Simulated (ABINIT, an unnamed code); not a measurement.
## TePb (Fm-3m): G0W0 on several meshes in ABINIT

Wanted: mesh dependence and cost of G0W0 for TePb (Fm-3m).

Method: LDA and many-body steps on it, plane waves, in ABINIT 10.8.3.

## 1. The structure

Symmetry: Fm-3m, No. 225, cubic system. The conventional cell has a = 6.462 Å, b = 6.462 Å, c = 6.462 Å, α = 90.00°, β = 90.00°, γ = 90.00°. Te has 6 Pb at 3.23 Å nearest. Nearest to Pb lie 6 Te at 3.23 Å. Farther neighbours and most contacts between anions are not listed.

The cell and positions come from the Crystallography Open Database and are kept as given unless a step says otherwise. Spin-orbit coupling is left out unless a step names it.

## 2. Empty states on the mesh, 4×4×4 mesh, 132 bands

This step: ABINIT 10.8.3; DFT, LDA, plane waves, norm-conserving pseudopotentials.

The sums over transitions need many empty states on a uniform mesh; this step solves for them.

Contents of run.abi:

```
acell 3*1.0 Angstrom
rprim 
  -0.000000000000 3.231000000000 3.231000000000
  3.231000000000 0.000000000000 3.231000000000
  3.231000000000 3.231000000000 0.000000000000
ntypat 2
znucl 52 82
natom 2
typat 1 2
xred 
  0.500000000000 0.500000000000 0.500000000000
  0.000000000000 -0.000000000000 -0.000000000000
pp_dirpath "pseudos"
pseudos "Te.upf, Pb.upf"
ecut 34
ngkpt 4 4 4
nshiftk 1
shiftk 0 0 0
kptopt 1
chksymbreak 0
irdden 1
istwfk *1
nband 132
prtvol 0
optdriver 6
gwr_task "HDIAGO"
paral_kgb 0
occopt 1
indata_prefix "in"
outdata_prefix "out"
tmpdata_prefix "tmp"
```

On the command line:

```console
$ OMP_NUM_THREADS=1 mpirun -n 4 abinit run.abi > log
```

Numbers of over 12 decimals in the logs are rounded to 6 here.

The log of the run:

```text
.Version 10.8.3 of ABINIT. v10.8.2 released Aug 2026.

 Symmetries : space group Fm -3 m (#225); Bravais cF (face-center cubic)
[... echo of the input left out ...]
== DATASET  1 ==================================================================
-   mpi_nproc: 4, omp_nthreads: 1 (-1 if OMP is not activated)

--- !DatasetInfo
iteration_state: {dtset: 1, }
dimensions: {natom: 2, nkpt: 8, mband: 132, nsppol: 1, nspinor: 1, nspden: 1, mpw: 4338, }
cutoff_energies: {ecut:  34.0, pawecutdg:  -1.0, }
[...]
Direct band gap semiconductor
 Fundamental gap:     0.655 (eV)
   VBM:     3.875 (eV) at k: [ 5.0000E-01,  0.0000E+00,  0.0000E+00]
   CBM:     4.531 (eV) at k: [ 5.0000E-01,  0.0000E+00,  0.0000E+00]
 Direct gap:         0.655 (eV) at k: [ 5.0000E-01,  0.0000E+00,  0.0000E+00]

== END DATASET(S) ==============================================================
================================================================================

 -outvars: echo values of variables after computation  --------
           etotal      0.0000000000E+00
            nband         132
             nkpt           8
          spgroup         225
 [... the other variables as echoed above ...]

 Calculation completed.
```

Wall time 1.9 min (4 MPI ranks of Arm Neoverse V1, shared host); peak memory 4.2 GiB.

This step gave:

* gap: 0.6554 eV
* k of the valence top: 0.5, 0, 0
* k of the conduction bottom: 0.5, 0, 0
* least direct gap: 0.6554 eV
* k points computed: 8
* lowest point of the top converged band, above the valence top: 71.5173 eV

On this mesh the gap is 0.655 eV.

The density comes from a self-consistent run that is not shown.

## 3. Screening, 4×4×4 mesh, 59 bands, screening to 114.3 eV

The RPA dielectric matrix is built and inverted for each q.

This step: RPA screening on LDA, plane waves, norm-conserving pseudopotentials.

Changes to run.abi since step 2:

```diff
@@ -20,10 +20,11 @@
 chksymbreak 0
-irdden 1
 istwfk *1
-nband 132
-prtvol 0
-optdriver 6
-gwr_task "HDIAGO"
-paral_kgb 0
 occopt 1
+irdwfk 1
+optdriver 3
+nband 59
+ecuteps 4.2
+inclvkb 2
+awtr 1
+symchi 1
 indata_prefix "in"
```

The log of the run:

```text
.Version 10.8.3 of ABINIT. v10.8.2 released Aug 2026.

 Symmetries : space group Fm -3 m (#225); Bravais cF (face-center cubic)
[... echo of the input left out ...]
== DATASET  1 ==================================================================
-   mpi_nproc: 4, omp_nthreads: 1 (-1 if OMP is not activated)

--- !DatasetInfo
iteration_state: {dtset: 1, }
dimensions: {natom: 2, nkpt: 8, mband: 59, nsppol: 1, nspinor: 1, nspden: 1, mpw: 4338, }
cutoff_energies: {ecut:  34.0, pawecutdg:  -1.0, }
electrons: {nelect:   3.00000000E+01, charge:   0.00000000E+00, occopt:   1.00000000E+00, tsmear:   1.00000000E-02, }

 SCREENING: Calculation of the susceptibility and dielectric matrices

 Based on a program developped by R.W. Godby, V. Olevano, G. Onida, and L. Reining.
 Incorporated in ABINIT by V. Olevano, G.-M. Rignanese, and M. Torrent.
.Using double precision arithmetic ; gwpc =  8

[... cell and pseudopotentials left out ...]
--------------------------------------------------------------------------------

 ==== K-mesh for the wavefunctions ====
 Number of points in the irreducible wedge :     8
[... list of points left out ...]
 Together with 48 symmetry operations and time-reversal symmetry
 yields    64 points in the full Brillouin Zone.

 ==== Q-mesh for the screening function ====
 Number of points in the irreducible wedge :     8
[... list of points left out ...]
 Together with 48 symmetry operations and time-reversal symmetry
 yields    64 points in the full Brillouin Zone.

 setmesh: FFT mesh size selected  =    30x   30x   30
          total number of points  =        27000

 vcoul_init : cutoff-mode = AUXILIARY_FUNCTION
 q-points for optical limit:   1
     1)      0.000010    0.000020    0.000030

- screening: taking advantage of time-reversal symmetry
- Maximum band index for partially occupied states nbvw = 15
- Remaining bands to be divided among processors   nbcw = 44
- Number of bands treated by each node ~11

 Number of electrons calculated from density =   30.0000; Expected =   30.0000
 average of density, n =  0.065900
 r_s =    1.5358
 omega_plasma =   24.7627 [eV]

 calculating chi0 at frequencies [eV] :
  1    0.000000E+00    0.000000E+00
  2    0.000000E+00    2.476267E+01

--------------------------------------------------------------------------------
  q-point number  1        q = ( 0.000000, 0.000000, 0.000000) [r.l.u.]
--------------------------------------------------------------------------------
[... chi0 elements left out ...]
 For q-point:  0.000010 0.000020 0.000030
  dielectric constant =  43.6835
  dielectric constant without local fields =  47.1419

  Average fulfillment of the sum rule on Im[epsilon] for q-point    1 :     51.61  [%]
[... wings left out ...]
  q-point number  2        q = ( 0.250000, 0.000000, 0.000000) [r.l.u.]
--------------------------------------------------------------------------------
[... chi0 elements left out ...]
  Average fulfillment of the sum rule on Im[epsilon] for q-point    2 :     73.84  [%]

 [... 6 further q-points ...]
```

Elapsed: 18 s, on 4 MPI ranks; peak memory 0.77 GiB; 71 s of CPU time.

Numbers from this step:

```
ε∞ with local fields, on this mesh, along the program's q direction : 43.68
the same without local fields                                       : 47.14
plasma frequency                                                    : 24.76 eV
plane waves in the screening matrix                                 : 169
```

Local fields lower ε∞ by 7 %.

## 4. 4×4×4

The self-energy is evaluated for the states that the input lists, and the levels follow from it, in one-shot runs by the linearised quasiparticle equation.

This step: G0W0 on LDA, plane waves, norm-conserving pseudopotentials.

Changes to run.abi since step 3:

```diff
@@ -23,8 +23,17 @@
 irdwfk 1
-optdriver 3
+optdriver 4
 nband 59
+gwcalctyp 0
+ecutsigx 34
+symsigma 1
+nkptgw 2
+kptgw 
+  0.5000000000 0.0000000000 0.0000000000
+  0.0000000000 0.0000000000 0.0000000000
+bdgw 
+  13 18
+  13 18
 ecuteps 4.2
-inclvkb 2
-awtr 1
-symchi 1
+irdscr 1
+ppmodel 1
 indata_prefix "in"
```

The log of the run:

```text
.Version 10.8.3 of ABINIT. v10.8.2 released Aug 2026.

 Symmetries : space group Fm -3 m (#225); Bravais cF (face-center cubic)
[... echo of the input left out ...]
== DATASET  1 ==================================================================
-   mpi_nproc: 4, omp_nthreads: 1 (-1 if OMP is not activated)

--- !DatasetInfo
iteration_state: {dtset: 1, }
dimensions: {natom: 2, nkpt: 8, mband: 59, nsppol: 1, nspinor: 1, nspden: 1, mpw: 4338, }
cutoff_energies: {ecut:  34.0, pawecutdg:  -1.0, }
electrons: {nelect:   3.00000000E+01, charge:   0.00000000E+00, occopt:   1.00000000E+00, tsmear:   1.00000000E-02, }

 SIGMA: Calculation of the GW corrections

 Based on a program developped by R.W. Godby, V. Olevano, G. Onida, and L. Reining.
 Incorporated in ABINIT by V. Olevano, G.-M. Rignanese, and M. Torrent.
.Using double precision arithmetic ; gwpc =  8

[... cell and pseudopotentials left out ...]
--------------------------------------------------------------------------------

 ==== K-mesh for the wavefunctions ====
 Number of points in the irreducible wedge :     8
[... list of points left out ...]
 Together with 48 symmetry operations and time-reversal symmetry
 yields    64 points in the full Brillouin Zone.

 ==== Q-mesh for screening function ====
 Number of points in the irreducible wedge :     8
[... list of points left out ...]
 Together with 48 symmetry operations and time-reversal symmetry
 yields    64 points in the full Brillouin Zone.

 vcoul_init : cutoff-mode = AUXILIARY_FUNCTION
 q-points for optical limit:   1
     1)      0.000010    0.000020    0.000030
 setmesh: FFT mesh size selected  =    45x   45x   45
          total number of points  =        91125

 Number of electrons calculated from density =   30.0000; Expected =   30.0000
 average of density, n =  0.065900
 r_s =    1.5358
 omega_plasma =   24.7627 [eV]

 === KS Band Gaps ===
  >>>> For spin  1
   Minimum direct gap =   0.6554 [eV], located at k-point      :   0.5000  0.0000  0.0000
   Fundamental gap    =   0.6554 [eV], Top of valence bands at :   0.5000  0.0000  0.0000
                                       Bottom of conduction at :   0.5000  0.0000  0.0000
 SIGMA fundamental parameters:
 PLASMON POLE MODEL  1
 number of plane-waves for SigmaX                 4285
 number of plane-waves for SigmaC and W            169
 number of plane-waves for wavefunctions          4285
 number of bands                                    59
 number of independent spin polarizations            1
 number of spinorial components                      1
 number of k-points in IBZ                           8
 number of q-points in IBZ                           8
 number of symmetry operations                      48
 number of k-points in BZ                           64
 number of q-points in BZ                           64
 number of frequencies for dSigma/dE                 9
 frequency step for dSigma/dE [eV]                0.25
 number of omega for Sigma on real axis              0
 max omega for Sigma on real axis  [eV]           0.00
 zcut for avoiding poles [eV]                     0.10

 EPSILON^-1 parameters (SCR file):
 dimension of the eps^-1 matrix on file            169
 dimension of the eps^-1 matrix used               169
 number of plane-waves for wavefunctions          4285
 number of bands                                    59
 number of q-points in IBZ                           8
 number of frequencies                               2
 number of real frequencies                          1
 number of imag frequencies                          1

 matrix elements of self-energy operator (all in [eV])

 Perturbative Calculation

--- !SelfEnergy_ee
iteration_state: {dtset: 1, }
kpoint     : [   0.500,    0.000,    0.000, ]
spin       : 1
KS_gap     :    0.655
QP_gap     :    0.998
Delta_QP_KS:    0.343
data: !SigmaeeData |
     Band     E0 <VxcDFT>   SigX SigC(E0)      Z dSigC/dE  Sig(E)    E-E0       E
       13   3.040 -12.065 -14.364   1.935   0.783  -0.278 -12.350  -0.285   2.755
       14   3.040 -12.065 -14.364   1.935   0.783  -0.278 -12.350  -0.285   2.755
       15   3.875 -12.386 -13.768   1.145   0.792  -0.263 -12.573  -0.188   3.688
       16   4.531 -10.163  -7.236  -2.733   0.801  -0.249 -10.008   0.155   4.686
       17   5.112 -10.388  -7.611  -2.615   0.798  -0.252 -10.259   0.129   5.241
       18   5.112 -10.388  -7.611  -2.615   0.798  -0.252 -10.259   0.129   5.241

--- !SelfEnergy_ee
iteration_state: {dtset: 1, }
kpoint     : [   0.000,    0.000,    0.000, ]
spin       : 1
KS_gap     :    5.340
QP_gap     :    5.832
Delta_QP_KS:    0.492
data: !SigmaeeData |
     Band     E0 <VxcDFT>   SigX SigC(E0)      Z dSigC/dE  Sig(E)    E-E0       E
[...]
16   7.910 -11.177  -7.424  -3.615   0.782  -0.279 -11.069   0.108   8.018
       17   7.910 -11.177  -7.424  -3.615   0.782  -0.279 -11.069   0.108   8.018
       18   7.910 -11.177  -7.424  -3.615   0.782  -0.279 -11.069   0.108   8.018

== END DATASET(S) ==============================================================
================================================================================

 -outvars: echo values of variables after computation  --------
           etotal      0.0000000000E+00
            nband          59
             nkpt           8
          spgroup         225
 [... the other variables as echoed above ...]

 Calculation completed.
```

Run time: 6.9 s. Hardware: 4 MPI ranks; peak memory 0.75 GiB.

Numbers from this step:

```yaml
g0w0_gap_on_the_points_computed: 0.9980 eV
starting_gap_on_the_mesh: 0.6554 eV
k_of_the_valence_top: 0.5, 0, 0
k_of_the_conduction_bottom: 0.5, 0, 0
z_at_the_valence_top: 0.792
z_at_the_conduction_bottom: 0.801
least_direct_g0w0_gap_on_the_computed_points: 0.9980 eV
```

The gap on the mesh goes from 0.66 eV to 1.00 eV, a correction of +0.34 eV.

## 5. Empty states on the mesh, 2×2×2 mesh, 63 bands

This step: DFT, LDA, plane waves, norm-conserving pseudopotentials.

Changes to run.abi since step 4:

```diff
@@ -15,3 +15,3 @@
 ecut 34
-ngkpt 4 4 4
+ngkpt 2 2 2
 nshiftk 1
@@ -20,20 +20,10 @@
 chksymbreak 0
+iscf -2
+irdden 1
 istwfk *1
-occopt 1
-irdwfk 1
-optdriver 4
-nband 59
-gwcalctyp 0
-ecutsigx 34
-symsigma 1
-nkptgw 2
-kptgw 
-  0.5000000000 0.0000000000 0.0000000000
-  0.0000000000 0.0000000000 0.0000000000
-bdgw 
-  13 18
-  13 18
-ecuteps 4.2
-irdscr 1
-ppmodel 1
+nband 63
+nbdbuf 4
+tolwfr 1e-09
+nstep 60
+prtvol 0
 indata_prefix "in"
```

The log of the run:

```text
.Version 10.8.3 of ABINIT. v10.8.2 released Aug 2026.

 Symmetries : space group Fm -3 m (#225); Bravais cF (face-center cubic)
[... echo of the input left out ...]
== DATASET  1 ==================================================================
-   mpi_nproc: 4, omp_nthreads: 1 (-1 if OMP is not activated)
-    --> not optimal distribution: autoparal keyword recommended in input file <--

--- !DatasetInfo
iteration_state: {dtset: 1, }
dimensions: {natom: 2, nkpt: 3, mband: 63, nsppol: 1, nspinor: 1, nspden: 1, mpw: 4338, }
cutoff_energies: {ecut:  34.0, pawecutdg:  -1.0, }
[...]
1.18197    1.18197    1.18197    1.22072    1.27591    1.28453    1.28453    1.30425
   1.30425    1.30425    1.30748    1.30748    1.30748    1.35308    1.35308    1.35308
   1.41830    1.41830    1.41830    1.42520    1.42520    1.42520    1.45563
 prteigrs : prtvol=0 or 1, do not print more k-points.

== END DATASET(S) ==============================================================
================================================================================

 -outvars: echo values of variables after computation  --------
            nband          63
             nkpt           3
          spgroup         225
 [... the other variables as echoed above ...]

 Calculation completed.
```

Wall time 12 s (4 MPI ranks); peak memory 0.28 GiB; 47 s of CPU time.

Numbers from this step:

* gap: 0.6555 eV
* k of the valence top: 0.5, 0, 0
* k of the conduction bottom: 0.5, 0, 0
* least direct gap: 0.6555 eV
* k points computed: 3
* lowest point of the top converged band, above the valence top: 34.72 eV

On this mesh the gap is 0.656 eV.

## 6. Screening, 2×2×2 mesh, 59 bands, screening to 114.3 eV

This step: RPA screening on LDA, plane waves, norm-conserving pseudopotentials.

Changes to run.abi since step 5:

```diff
@@ -20,10 +20,11 @@
 chksymbreak 0
-iscf -2
-irdden 1
 istwfk *1
-nband 63
-nbdbuf 4
-tolwfr 1e-09
-nstep 60
-prtvol 0
+occopt 1
+irdwfk 1
+optdriver 3
+nband 59
+ecuteps 4.2
+inclvkb 2
+awtr 1
+symchi 1
 indata_prefix "in"
```

The log of the run:

```text
.Version 10.8.3 of ABINIT. v10.8.2 released Aug 2026.

 Symmetries : space group Fm -3 m (#225); Bravais cF (face-center cubic)
[... echo of the input left out ...]
== DATASET  1 ==================================================================
-   mpi_nproc: 4, omp_nthreads: 1 (-1 if OMP is not activated)

--- !DatasetInfo
iteration_state: {dtset: 1, }
dimensions: {natom: 2, nkpt: 3, mband: 59, nsppol: 1, nspinor: 1, nspden: 1, mpw: 4338, }
cutoff_energies: {ecut:  34.0, pawecutdg:  -1.0, }
electrons: {nelect:   3.00000000E+01, charge:   0.00000000E+00, occopt:   1.00000000E+00, tsmear:   1.00000000E-02, }

 SCREENING: Calculation of the susceptibility and dielectric matrices

 Based on a program developped by R.W. Godby, V. Olevano, G. Onida, and L. Reining.
 Incorporated in ABINIT by V. Olevano, G.-M. Rignanese, and M. Torrent.
.Using double precision arithmetic ; gwpc =  8

[... cell and pseudopotentials left out ...]
--------------------------------------------------------------------------------

 ==== K-mesh for the wavefunctions ====
 Number of points in the irreducible wedge :     3
[... list of points left out ...]
 Together with 48 symmetry operations and time-reversal symmetry
 yields     8 points in the full Brillouin Zone.

 ==== Q-mesh for the screening function ====
 Number of points in the irreducible wedge :     3
[... list of points left out ...]
 Together with 48 symmetry operations and time-reversal symmetry
 yields     8 points in the full Brillouin Zone.

 setmesh: FFT mesh size selected  =    30x   30x   30
          total number of points  =        27000

 vcoul_init : cutoff-mode = AUXILIARY_FUNCTION
 q-points for optical limit:   1
     1)      0.000010    0.000020    0.000030

- screening: taking advantage of time-reversal symmetry
- Maximum band index for partially occupied states nbvw = 15
- Remaining bands to be divided among processors   nbcw = 44
- Number of bands treated by each node ~11

 Number of electrons calculated from density =   30.0000; Expected =   30.0000
 average of density, n =  0.065900
 r_s =    1.5358
 omega_plasma =   24.7627 [eV]

 calculating chi0 at frequencies [eV] :
  1    0.000000E+00    0.000000E+00
  2    0.000000E+00    2.476267E+01

--------------------------------------------------------------------------------
  q-point number  1        q = ( 0.000000, 0.000000, 0.000000) [r.l.u.]
--------------------------------------------------------------------------------
[... chi0 elements left out ...]
 For q-point:  0.000010 0.000020 0.000030
  dielectric constant = 216.7209
  dielectric constant without local fields = 259.1070

  Average fulfillment of the sum rule on Im[epsilon] for q-point    1 :     51.76  [%]
[... wings left out ...]
  q-point number  2        q = ( 0.500000, 0.000000, 0.000000) [r.l.u.]
--------------------------------------------------------------------------------
[... chi0 elements left out ...]
  Average fulfillment of the sum rule on Im[epsilon] for q-point    2 :     64.99  [%]

 [... 1 further q-points ...]
```

Elapsed: 4.2 s, on 4 MPI ranks; peak memory 0.43 GiB; 17 s of CPU time.

This step gave:

```
ε∞ with local fields, on this mesh, along the program's q direction : 216.7
the same without local fields                                       : 259.1
plasma frequency                                                    : 24.76 eV
plane waves in the screening matrix                                 : 169
```

(Continued in part 2 of 2.)

[Paths, hosts, dates, memory and timing lines, banners, echoed tables and standing remarks are left out of the program output.]

[Logs are printed without paths, hosts, clocks, repeated set-up lines and the standing remarks that a program may print on its own settings, such as how far it seeks lower states.]

[Runs of the session that timed out or met a known fault of the program may be left out.]

[Hosts, paths, dates, database ids (printed as entryN), source tags and the programs' standing remarks are cut or masked in the printed files.]

[G0W0 gaps are taken among the corrected bands and points alone; a level outside them can change the order at an edge.]

[Where the unnamed code stands beside ABINIT at settings called matched, ABINIT's density can come from a denser mesh and the files from another edition; pairs whose starting gaps differed by over 0.03 eV were left out, so agreement reads better than it is.]
